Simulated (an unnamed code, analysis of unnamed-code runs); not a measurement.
**SiV (split vacancy) in C (Fd-3m), charge 0**

Aim: the structure, spin and electronic states of SiV (split vacancy) in C (Fd-3m) with charge 0. The model is a cell of 64 host atoms with 2 C taken out and 1 Si put in.

Main program and level: unnamed code; plane-wave PAW DFT, PBE; relaxation and single points of a defect supercell.

## 1. Starting point

The cell holds 63 atoms: 62 C and 1 Si. Its edges and angles: a = 7.143 Å, b = 7.143 Å, c = 7.143 Å, α = 90.0°, β = 90.0°, γ = 90.0°. It derives from C (space group Fd-3m). Nearest the centre at fractional (0.438, 0.438, 0.562): Si63 at 0.00 Å, C22 at 1.95 Å, C37 at 1.95 Å, C59 at 1.95 Å, C12 at 1.95 Å, C41 at 1.95 Å, C26 at 1.95 Å, C7 at 2.64 Å.

Known beforehand: the electronic dielectric constant, 5.85, and the static one, 5.85, from a response run on this crystal (DFPT, PBE) at that run's own cell.

The cell's shortest repeat is 7.1 Å.

The run is spin-polarised, with the moment locked to 2 μB.

## 2. Geometry, PBE

Each atom starts 0.05 Å or so off its site in a random direction: a symmetric start keeps its symmetry, and would miss off-centre moves and Jahn–Teller distortions. Forces are taken at the zone centre alone. The moment is locked at 2 μB to get this spin state; other moments, where tried, are runs of their own.

q0_M2.relax_smeared/input.yaml

```yaml
crystal:
  lattice:
    - [7.14312472, 0.0, 0.0]
    - [0.0, 7.14312472, 0.0]
    - [0.0, 0.0, 7.14312472]
  atoms:
    - { symbol: C, position: [0.0, 0.0, 0.0] }
    - { symbol: C, position: [0.0, 0.25, 0.25] }
    - { symbol: C, position: [0.25, 0.0, 0.25] }
    - { symbol: C, position: [0.25, 0.25, 0.0] }
    - { symbol: C, position: [0.125, 0.125, 0.125] }
    - { symbol: C, position: [0.125, 0.375, 0.375] }
    - { symbol: C, position: [0.375, 0.125, 0.375] }
    - { symbol: C, position: [0.375, 0.375, 0.125] }
    - { symbol: C, position: [0.0, 0.0, 0.5] }
    - { symbol: C, position: [0.0, 0.25, 0.75] }
    - { symbol: C, position: [0.25, 0.0, 0.75] }
    - { symbol: C, position: [0.25, 0.25, 0.5] }
    - { symbol: C, position: [0.125, 0.125, 0.625] }
    - { symbol: C, position: [0.125, 0.375, 0.875] }
    - { symbol: C, position: [0.375, 0.125, 0.875] }
    - { symbol: C, position: [0.0, 0.5, 0.0] }
    - { symbol: C, position: [0.0, 0.75, 0.25] }
    - { symbol: C, position: [0.25, 0.5, 0.25] }
    - { symbol: C, position: [0.25, 0.75, 0.0] }
    - { symbol: C, position: [0.125, 0.625, 0.125] }
    - { symbol: C, position: [0.125, 0.875, 0.375] }
    - { symbol: C, position: [0.375, 0.625, 0.375] }
    - { symbol: C, position: [0.375, 0.875, 0.125] }
    - { symbol: C, position: [0.0, 0.5, 0.5] }
    - { symbol: C, position: [0.0, 0.75, 0.75] }
    - { symbol: C, position: [0.25, 0.5, 0.75] }
    - { symbol: C, position: [0.25, 0.75, 0.5] }
    - { symbol: C, position: [0.125, 0.625, 0.625] }
    - { symbol: C, position: [0.125, 0.875, 0.875] }
    - { symbol: C, position: [0.375, 0.625, 0.875] }
    - { symbol: C, position: [0.375, 0.875, 0.625] }
    - { symbol: C, position: [0.5, 0.0, 0.0] }
    - { symbol: C, position: [0.5, 0.25, 0.25] }
    - { symbol: C, position: [0.75, 0.0, 0.25] }
    - { symbol: C, position: [0.75, 0.25, 0.0] }
    - { symbol: C, position: [0.625, 0.125, 0.125] }
    - { symbol: C, position: [0.625, 0.375, 0.375] }
    - { symbol: C, position: [0.875, 0.125, 0.375] }
    - { symbol: C, position: [0.875, 0.375, 0.125] }
    - { symbol: C, position: [0.5, 0.0, 0.5] }
    - { symbol: C, position: [0.5, 0.25, 0.75] }
    - { symbol: C, position: [0.75, 0.0, 0.75] }
    - { symbol: C, position: [0.75, 0.25, 0.5] }
    - { symbol: C, position: [0.625, 0.125, 0.625] }
    - { symbol: C, position: [0.625, 0.375, 0.875] }
    - { symbol: C, position: [0.875, 0.125, 0.875] }
    - { symbol: C, position: [0.875, 0.375, 0.625] }
    - { symbol: C, position: [0.5, 0.5, 0.0] }
    - { symbol: C, position: [0.5, 0.75, 0.25] }
    - { symbol: C, position: [0.75, 0.5, 0.25] }
    - { symbol: C, position: [0.75, 0.75, 0.0] }
    - { symbol: C, position: [0.625, 0.625, 0.125] }
    - { symbol: C, position: [0.625, 0.875, 0.375] }
    - { symbol: C, position: [0.875, 0.625, 0.375] }
    - { symbol: C, position: [0.875, 0.875, 0.125] }
    - { symbol: C, position: [0.5, 0.75, 0.75] }
    - { symbol: C, position: [0.75, 0.5, 0.75] }
    - { symbol: C, position: [0.75, 0.75, 0.5] }
    - { symbol: C, position: [0.625, 0.625, 0.625] }
    - { symbol: C, position: [0.625, 0.875, 0.875] }
    - { symbol: C, position: [0.875, 0.625, 0.875] }
    - { symbol: C, position: [0.875, 0.875, 0.625] }
    - { symbol: Si, position: [0.4375, 0.4375, 0.5625] }
  host:
    repeats: [2, 2, 2]
    atoms:
      - { symbol: C, position: [0.0, 0.0, 0.0] }
      - { symbol: C, position: [0.0, 0.5, 0.5] }
      # ... 6 more atoms of the perfect host
basis:
  ecutwfc: 420
  xc_grid: 2
hamiltonian:
  xc: pbe
kpoints:
  mp_grid: { grid: [1, 1, 1] }
magnetization:
  spin_polarized: true
  initial_magnetization: 2
  spin_locking: { lock_magnetization: hard }
scf:
  occupations: { method: fermi_dirac, width: 0.01 }
  max_iter: 100
output:
  forces: true
  charged_corrections:
    epsilon: 5.85
    static_epsilon: 5.85
    defect_position: [0.4375, 0.4375, 0.5625]
relax:
  f_tol: 0.01
  max_steps: 80
  random_displacement: { amplitude: 0.05, seed: 5155 }
checkpoint:
  write: "../q0_M2.relax_smeared.run"
  compress: false
  write_wavefunctions: true
  write_every: 100000
```

Run with:

```sh
$ dft run input.yaml --threads 4 --pin off --max-ram 8478MiB --backend cpu --events-out ev --progress --plain --runs-dir out
```

Numbers of over 12 decimals in the logs are rounded to 6 here.

Output:

```text
[... repeated set-up lines and file paths are left out, and long positions are rounded to six places ...]
Engine: dft, aarch64-unknown-linux-gnu
Pseudopotentials: kind: paw
Pseudopotential: C, paw, valence charge 4, recommended cutoff 420 eV (normal), C.paw
Pseudopotential: Si, paw, valence charge 4, recommended cutoff 420 eV (normal), Si.paw
Functional definition: PBE
  parameter kappa = 0.804
  parameter beta = 0.066725
  exchange = pbe_x(kappa = kappa, mu = beta*pi^2/3)
  correlation = pbe_c(beta = beta)
Crystal: 63 atoms, lattice volume = 364.472 Å³
Basis set: ecut = 420 eV, 7123 PW (Γ), exchange–correlation on 96×96×96 points (8 copies of the dense FFT grid, shifted against one another)
Bands: 190, of which v1, the nominal top of the filled ones, is band 126 counted from 1 (125 counted from 0)
Symmetry: 1 space group operations
k-points: 1
Non-local potential: C, projectors of the file, l = 0: 2, l = 1: 2, l = 2: 1
Non-local potential: Si, projectors of the file, l = 0: 2, l = 1: 2, l = 2: 2
PAW form: soft (Blöchl's): semilocal exchange-correlation on the pseudo side does not see the compensation charge
PAW one-centre angular grid: C, 110 points (default); XC on 64 Gauss nodes
PAW one-centre angular grid: Si, 110 points (default); XC on 64 Gauss nodes
Initial density: superposition of atomic densities (chi_scale 0.1, normalization cell, long waves kept (reshape's long-wave potential 0.15 eV rms))
Starting moments: Σ|m| = 2 μB on 63 of 63 sites
Initial wavefunctions: pseudopotential atomic-orbital guess
Functional: x = pbe(κ = 0.804, μ = 0.219515), c = pbe(β = 0.066725)
SCF iter   1: F=—  HF=-16188.175192 eV  |F-HF|=—  |Δ(HF+E_count)|=         —  Δρ=7.25e-2 (↑7.25e-2 ↓6.87e-2)  dr2=5.54e1  dr2_m=8.53e-2  M=2.000 μB ∫|m|=2.001 μB  β_m=0.30  ethr=3.10e-3  ⟨swp⟩=6.0  Hψ=1458  notcnv=0  defer=95
preconditioner: auto → Resta (q_TF=auto, 2.566 Å⁻¹)  ε∞=4.3  [insulator: Δε(μ)=0.485 eV  Ē_g=16.887 eV  σ=0.010 eV  W_gap=1.00  n_scr=92 (ndim 8)  ℏωp=30.9 eV  f_vac=0.000  D(μ)=0.00/eV (n_scr^D=0)  ε∞_Penn≈4.3]
spin=Collinear: Resta preconditioning applied to the charge; magnetization (m = ρ↑ − ρ↓) channel mixes plain (no charge-response kernel on spin).
SCF iter   2: F=—  HF=-16179.842894 eV  |F-HF|=—  |Δ(HF+E_count)|=    8.33e0  Δρ=5.24e-2 (↑5.24e-2 ↓4.99e-2)  dr2=2.85e1  dr2_m=7.45e-2  M=2.000 μB ∫|m|=2.009 μB  β_m=0.65  ethr=3.10e-3  ⟨swp⟩=3.0  Hψ=701  notcnv=0  defer=117
SCF iter   3: F=—  HF=-16170.942907 eV  |F-HF|=—  |Δ(HF+E_count)|=    8.90e0  Δρ=5.38e-3 (↑5.38e-3 ↓5.18e-3)  dr2=3.53e-1  dr2_m=6.47e-4  M=2.000 μB ∫|m|=2.086 μB  β_m=0.66  ethr=3.10e-3  ⟨swp⟩=4.0  Hψ=537  notcnv=0  defer=117
SCF iter   4: F=—  HF=-16171.008663 eV  |F-HF|=—  |Δ(HF+E_count)|=   6.58e-2  Δρ=2.22e-3 (↑2.22e-3 ↓2.22e-3)  dr2=2.83e-2  dr2_m=1.87e-4  M=2.000 μB ∫|m|=2.102 μB  β_m=0.83  ethr=1.40e-4  ⟨swp⟩=3.5  Hψ=702  notcnv=0  defer=117
SCF iter   5: F=—  HF=-16171.055974 eV  |F-HF|=—  |Δ(HF+E_count)|=   4.73e-2  Δρ=2.79e-4 (↑2.79e-4 ↓2.71e-4)  dr2=8.71e-4  dr2_m=1.20e-5  M=2.000 μB ∫|m|=2.109 μB  β_m=0.81  ethr=1.12e-5  ⟨swp⟩=3.0  Hψ=530  notcnv=0  defer=117
SCF iter   6: F=—  HF=-16171.056584 eV  |F-HF|=—  |Δ(HF+E_count)|=   6.10e-4  Δρ=7.93e-5 (↑7.46e-5 ↓7.93e-5)  dr2=5.29e-5  dr2_m=1.65e-6  M=2.000 μB ∫|m|=2.110 μB  β_m=0.83  ethr=3.45e-7  ⟨swp⟩=2.0  Hψ=515  notcnv=0  defer=117
SCF iter   7: F=—  HF=-16171.056638 eV  |F-HF|=—  |Δ(HF+E_count)|=   5.38e-5  Δρ=2.54e-5 (↑2.39e-5 ↓2.54e-5)  dr2=5.46e-6  dr2_m=2.39e-7  M=2.000 μB ∫|m|=2.110 μB  β_m=0.85  ethr=2.10e-8  ⟨swp⟩=2.0  Hψ=515  notcnv=0  defer=117
SCF iter   8: F=—  HF=-16171.056642 eV  |F-HF|=—  |Δ(HF+E_count)|=   3.99e-6  Δρ=7.46e-6 (↑6.29e-6 ↓7.46e-6)  dr2=6.27e-7  dr2_m=2.99e-8  M=2.000 μB ∫|m|=2.111 μB  β_m=0.79  ethr=9.92e-10  ⟨swp⟩=4.0  Hψ=898  notcnv=0
SCF iter   9: F=-16171.056642 eV  HF=-16171.056642 eV  |F-HF|=8.56e-9  |Δ(HF+E_count)|=   1.15e-7  Δρ=1.68e-6 (↑1.52e-6 ↓1.68e-6)  dr2=1.64e-8  dr2_m=3.98e-9  M=2.000 μB ∫|m|=2.111 μB  ethr=2.49e-10  ⟨swp⟩=3.0  Hψ=734  notcnv=0
SCF 1 converged in 9 iterations: F = -16171.056642 eV  dr2 = 1.64e-8
  greatest PAW one-centre occupation: 0.659 electrons in one spin orbital (limit 2), on the C atom at site 58 (counted from 0), in its partial waves of l = 0
relax step   1: F+E_penalty+E_count = -16171.05664196 eV  Δ(F+E_penalty+E_count) = +0.000e0 eV  max|allowed force component| = 3.891e0 eV/Å  Δτ_max = 0.0000 Å  (9 SCF iters, dr2 threshold 2.50e-6 eV, accepted)
[... the SCF cycles and remarks between the steps are left out from here to the last step ...]
relax step   2: F+E_penalty+E_count = -16174.96649652 eV  Δ(F+E_penalty+E_count) = -3.910e0 eV  max|allowed force component| = 1.773e0 eV/Å  Δτ_max = 0.1324 Å  (6 SCF iters, dr2 threshold 1.00e-4 eV, accepted)
relax step   3: F+E_penalty+E_count = -16175.67873889 eV  Δ(F+E_penalty+E_count) = -7.122e-1 eV  max|allowed force component| = 1.300e-1 eV/Å  Δτ_max = 0.0421 Å  (5 SCF iters, dr2 threshold 1.00e-4 eV, accepted)
relax step   4: F+E_penalty+E_count = -16175.68240455 eV  Δ(F+E_penalty+E_count) = -3.666e-3 eV  max|allowed force component| = 2.269e-2 eV/Å  Δτ_max = 0.0074 Å  (6 SCF iters, dr2 threshold 1.06e-6 eV, accepted)
SCF iter   1: F=—  HF=-16175.682539 eV  |F-HF|=—  |Δ(HF+E_count)|=         —  Δρ=8.35e-5 (↑8.35e-5 ↓7.94e-5)  dr2=8.20e-5  dr2_m=1.17e-6  M=2.000 μB ∫|m|=2.111 μB  β_m=0.30  ethr=3.21e-7  ⟨swp⟩=4.0  Hψ=874  notcnv=0  defer=108
SCF iter   2: F=—  HF=-16175.682552 eV  |F-HF|=—  |Δ(HF+E_count)|=   1.37e-5  Δρ=5.72e-5 (↑5.72e-5 ↓5.33e-5)  dr2=3.26e-5  dr2_m=5.79e-7  M=2.000 μB ∫|m|=2.111 μB  β_m=0.57  ethr=3.25e-8  ⟨swp⟩=1.0  Hψ=438  notcnv=0  defer=108
SCF iter   3: F=—  HF=-16175.682544 eV  |F-HF|=—  |Δ(HF+E_count)|=   8.73e-6  Δρ=8.00e-6 (↑8.00e-6 ↓7.57e-6)  dr2=4.15e-7  dr2_m=2.00e-8  M=2.000 μB ∫|m|=2.111 μB  β_m=0.66  ethr=1.29e-8  ⟨swp⟩=2.0  Hψ=478  notcnv=0  defer=108
iter 4 did not close the SCF: its close was put off for a magnetic moment that had not settled (scf_convergence_deferred on its scf_iter line)
SCF iter   4: F=-16175.682544 eV  HF=-16175.682544 eV  |F-HF|=4.13e-9  |Δ(HF+E_count)|=   2.07e-8  Δρ=1.93e-6 (↑1.93e-6 ↓1.73e-6)  dr2=3.11e-8  dr2_m=1.41e-9  M=2.000 μB ∫|m|=2.111 μB  β_m=0.72  ethr=3.97e-11  ⟨swp⟩=4.0  Hψ=959  notcnv=0
SCF iter   5: F=-16175.682544 eV  HF=-16175.682544 eV  |F-HF|=1.42e-10  |Δ(HF+E_count)|=   4.45e-9  Δρ=4.53e-7 (↑4.46e-7 ↓4.53e-7)  dr2=2.21e-9  dr2_m=1.09e-10  M=2.000 μB ∫|m|=2.111 μB  ethr=1.24e-11  ⟨swp⟩=1.0  Hψ=889  notcnv=0
SCF 5 converged in 5 iterations: F = -16175.682544 eV  dr2 = 2.21e-9
relax step   5: F+E_penalty+E_count = -16175.68254351 eV  Δ(F+E_penalty+E_count) = -1.390e-4 eV  max|allowed force component| = 1.123e-3 eV/Å  Δτ_max = 0.0010 Å  (5 SCF iters, accepted)
NSCF: frozen V_eff on 1 k-points
the band table was solved once a step of the walk had ended and its energy, with any forces and stress, was formed, with the checks that follow a solve (2019 applications of the Hamiltonian). They found nothing against the state; [...]
SCF converged after 5 iterations
Magnetization: 2.0000 μB (127.0000 up, 125.0000 down)
Absolute magnetization: 2.1145 μB (∫|ρ↑−ρ↓|, with the PAW one-centre terms)
Spin contamination: 0.0029 ħ² per cell (⟨S²⟩ above its minimum at these occupations)
Per-site moments (μB) at R_I (Å): [(0.00708646, 0.635320), (0.016759, 0.631774), (0.016759, 0.631776), [... 60 left out ...]
Free energy (F): -16175.682544 eV
Harris-Foulkes:  -16175.682544 eV  (|F-HF|=1.42e-10)
Internal energy: -16175.682544 eV  (E = F + TS)
E sigma→0 (E₀):  -16175.682544 eV
Fermi energy:    14.297262 (↑ 15.874038, ↓ 13.668666) eV
--- Per-component energies (eV) ---
  E_band       = 1101.670507
  E_kinetic    = 5784.447907
  E_local      = -4000.731713  (includes V_loc(G=0)·N_el)
  E_nonlocal   = 1677.957684
  E_hartree    = 928.138974
  E_xc         = -3076.597175
  E_vxc        = -3797.833864  (∫ρ·V_xc dr)
  E_paw        = -6666.898282  (= ΣΔE_a)
  E_vpaw       = -418.448198  (= ΣTr[D̂ρ^β])
  E_aug_tail   = 0.000554  (compensation charges beyond the density's cutoff)
  E_ewald      = -10822.000494
  E_smearing   = -0.000000  (= −TS)
  E_closure    = 0.000000  (closes the sum)
  Σ components = -16175.682544   (vs F -16175.682544, Δ=0.00e0)
--- Forces (eV/Å), atoms counted from 1 ---
  atom   1  C     -0.00014860     0.00002199     0.00020403
  atom   2  C     -0.00032821     0.00006846     0.00025371
  [... 4 atoms left out ...]
  atom   7  C     -0.00018545     0.00018452     0.00010421
  [... 4 atoms left out ...]
  atom  12  C     -0.00050198    -0.00018792    -0.00052496
  [... 9 atoms left out ...]
  atom  22  C      0.00016285     0.00005442    -0.00020495
  [... 3 atoms left out ...]
  atom  26  C      0.00048519    -0.00019853     0.00009403
  [... 1 atom left out ...]
  atom  28  C     -0.00033868    -0.00056333    -0.00027161
  [... 8 atoms left out ...]
  atom  37  C      0.00087476    -0.00037954    -0.00077601
  [... 3 atoms left out ...]
  atom  41  C     -0.00041082    -0.00021585    -0.00021186
  [... 1 atom left out ...]
  atom  43  C      0.00018500    -0.00032473    -0.00027986
  [... 15 atoms left out ...]
  atom  59  C      0.00055012     0.00027222    -0.00018532
  [... 3 atoms left out ...]
  atom  63  Si    -0.00064422    -0.00112263     0.00007027
  max |Σ_I F_I| component: 1.13e-5 eV/Å
--- Band table (eV) ---
  k-point 0 ↑: bands = ["-8.1903", "-6.0594", "-6.0594", "-5.9920", [... 182 left out ...] "23.8424", "23.8424", "23.8877", "23.9595"]
  k-point 0 ↓: bands = ["-8.1544", "-6.0135", "-6.0134", "-5.9612", [... 182 left out ...] "23.8982", "23.8982", "23.9129", "24.0075"]
--- Relaxed structure (5 steps of the walk, 5 accepted, 0 SCFs on fresh bases) ---
  F+E_penalty+E_count = -16175.68254351 eV   max|allowed force component| = 1.123e-3 eV/Å
  atoms:
    - { symbol: C, position: [0.000482, 0.000957, 0.000956] }
    - { symbol: C, position: [-0.001753, 0.249051, 0.248951] }
    [... 4 atoms left out ...]
    - { symbol: C, position: [0.374300, 0.122345, 0.371591] }
    [... 4 atoms left out ...]
    - { symbol: C, position: [0.248018, 0.248491, 0.486760] }
    [... 9 atoms left out ...]
    - { symbol: C, position: [0.360147, 0.627291, 0.374624] }
    [... 3 atoms left out ...]
    - { symbol: C, position: [0.248010, 0.515156, 0.753424] }
    [... 1 atom left out ...]
    - { symbol: C, position: [0.121869, 0.630324, 0.627140] }
    [... 8 atoms left out ...]
    - { symbol: C, position: [0.626809, 0.360626, 0.374627] }
    [... 3 atoms left out ...]
    - { symbol: C, position: [0.514680, 0.248491, 0.753426] }
    [... 1 atom left out ...]
    - { symbol: C, position: [0.752956, 0.245458, 0.500910] }
    [... 15 atoms left out ...]
    - { symbol: C, position: [0.626813, 0.627290, 0.641289] }
    [... 3 atoms left out ...]
    - { symbol: Si, position: [0.437421, 0.437901, 0.564020] }
```

Wall time 35 s (4 threads of Arm Neoverse V2, shared host); peak memory 0.69 GiB.

The steps of the relaxation:

| step | energy less that of the first step (eV) | largest force component (eV/Å) |
| --- | --- | --- |
| 1 | 0.0000 | 3.8915 |
| 2 | -3.9099 | 1.7734 |
| 3 | -4.6221 | 0.1300 |
| 4 | -4.6258 | 0.0227 |
| 5 | -4.6259 | 0.0011 |

The atoms that moved most (Å, from the sites as typed, ahead of the random displacement, the mean shift of all atoms taken out):

| atom | dx | dy | dz | length |
| --- | --- | --- | --- | --- |
| C41 | 0.105 | -0.014 | 0.014 | 0.107 |
| C22 | -0.105 | 0.014 | -0.014 | 0.107 |
| C26 | -0.014 | 0.105 | 0.014 | 0.107 |
| C59 | 0.014 | 0.014 | 0.105 | 0.107 |
| C12 | -0.014 | -0.014 | -0.105 | 0.107 |
| C37 | 0.014 | -0.105 | -0.014 | 0.107 |
| C13 | 0.032 | 0.032 | -0.024 | 0.051 |
| C50 | -0.032 | -0.024 | 0.032 | 0.051 |

The largest force component ends at 0.0011 eV/Å, within the tolerance of 0.01 eV/Å. The energy fell by 4.63 eV, counted from the randomly displaced start.

The atoms nearest to the centre after the run:

| atom | distance (Å) |
| --- | --- |
| Si63 | 0.011 |
| C37 | 1.983 |
| C22 | 1.986 |
| C12 | 1.987 |
| C59 | 1.996 |
| C41 | 1.997 |
| C26 | 2.000 |
| C33 | 2.668 |
| C18 | 2.670 |
| C7 | 2.670 |
| C6 | 2.673 |
| C43 | 2.674 |
| C44 | 2.677 |
| C27 | 2.679 |
| C28 | 2.682 |
| C57 | 2.684 |

Neighbours of the added atoms: Si63: C59 1.99, C37 1.99, C22 1.99 Å.

(Continued in part 2 of 2.)

[Logs are printed without paths, hosts, clocks, repeated set-up lines and the standing remarks that a program may print on its own settings, such as how far it seeks lower states.]

[Hosts, paths, dates, database ids (printed as entryN), source tags and the programs' standing remarks are cut or masked in the printed files.]

[A defect's name tells the site on which it was built; relaxed atoms can leave that site.]

[For some hosts the program warned that the k-mesh of the response run may be too coarse for force constants and the static dielectric constant; such warnings are not shown here.]
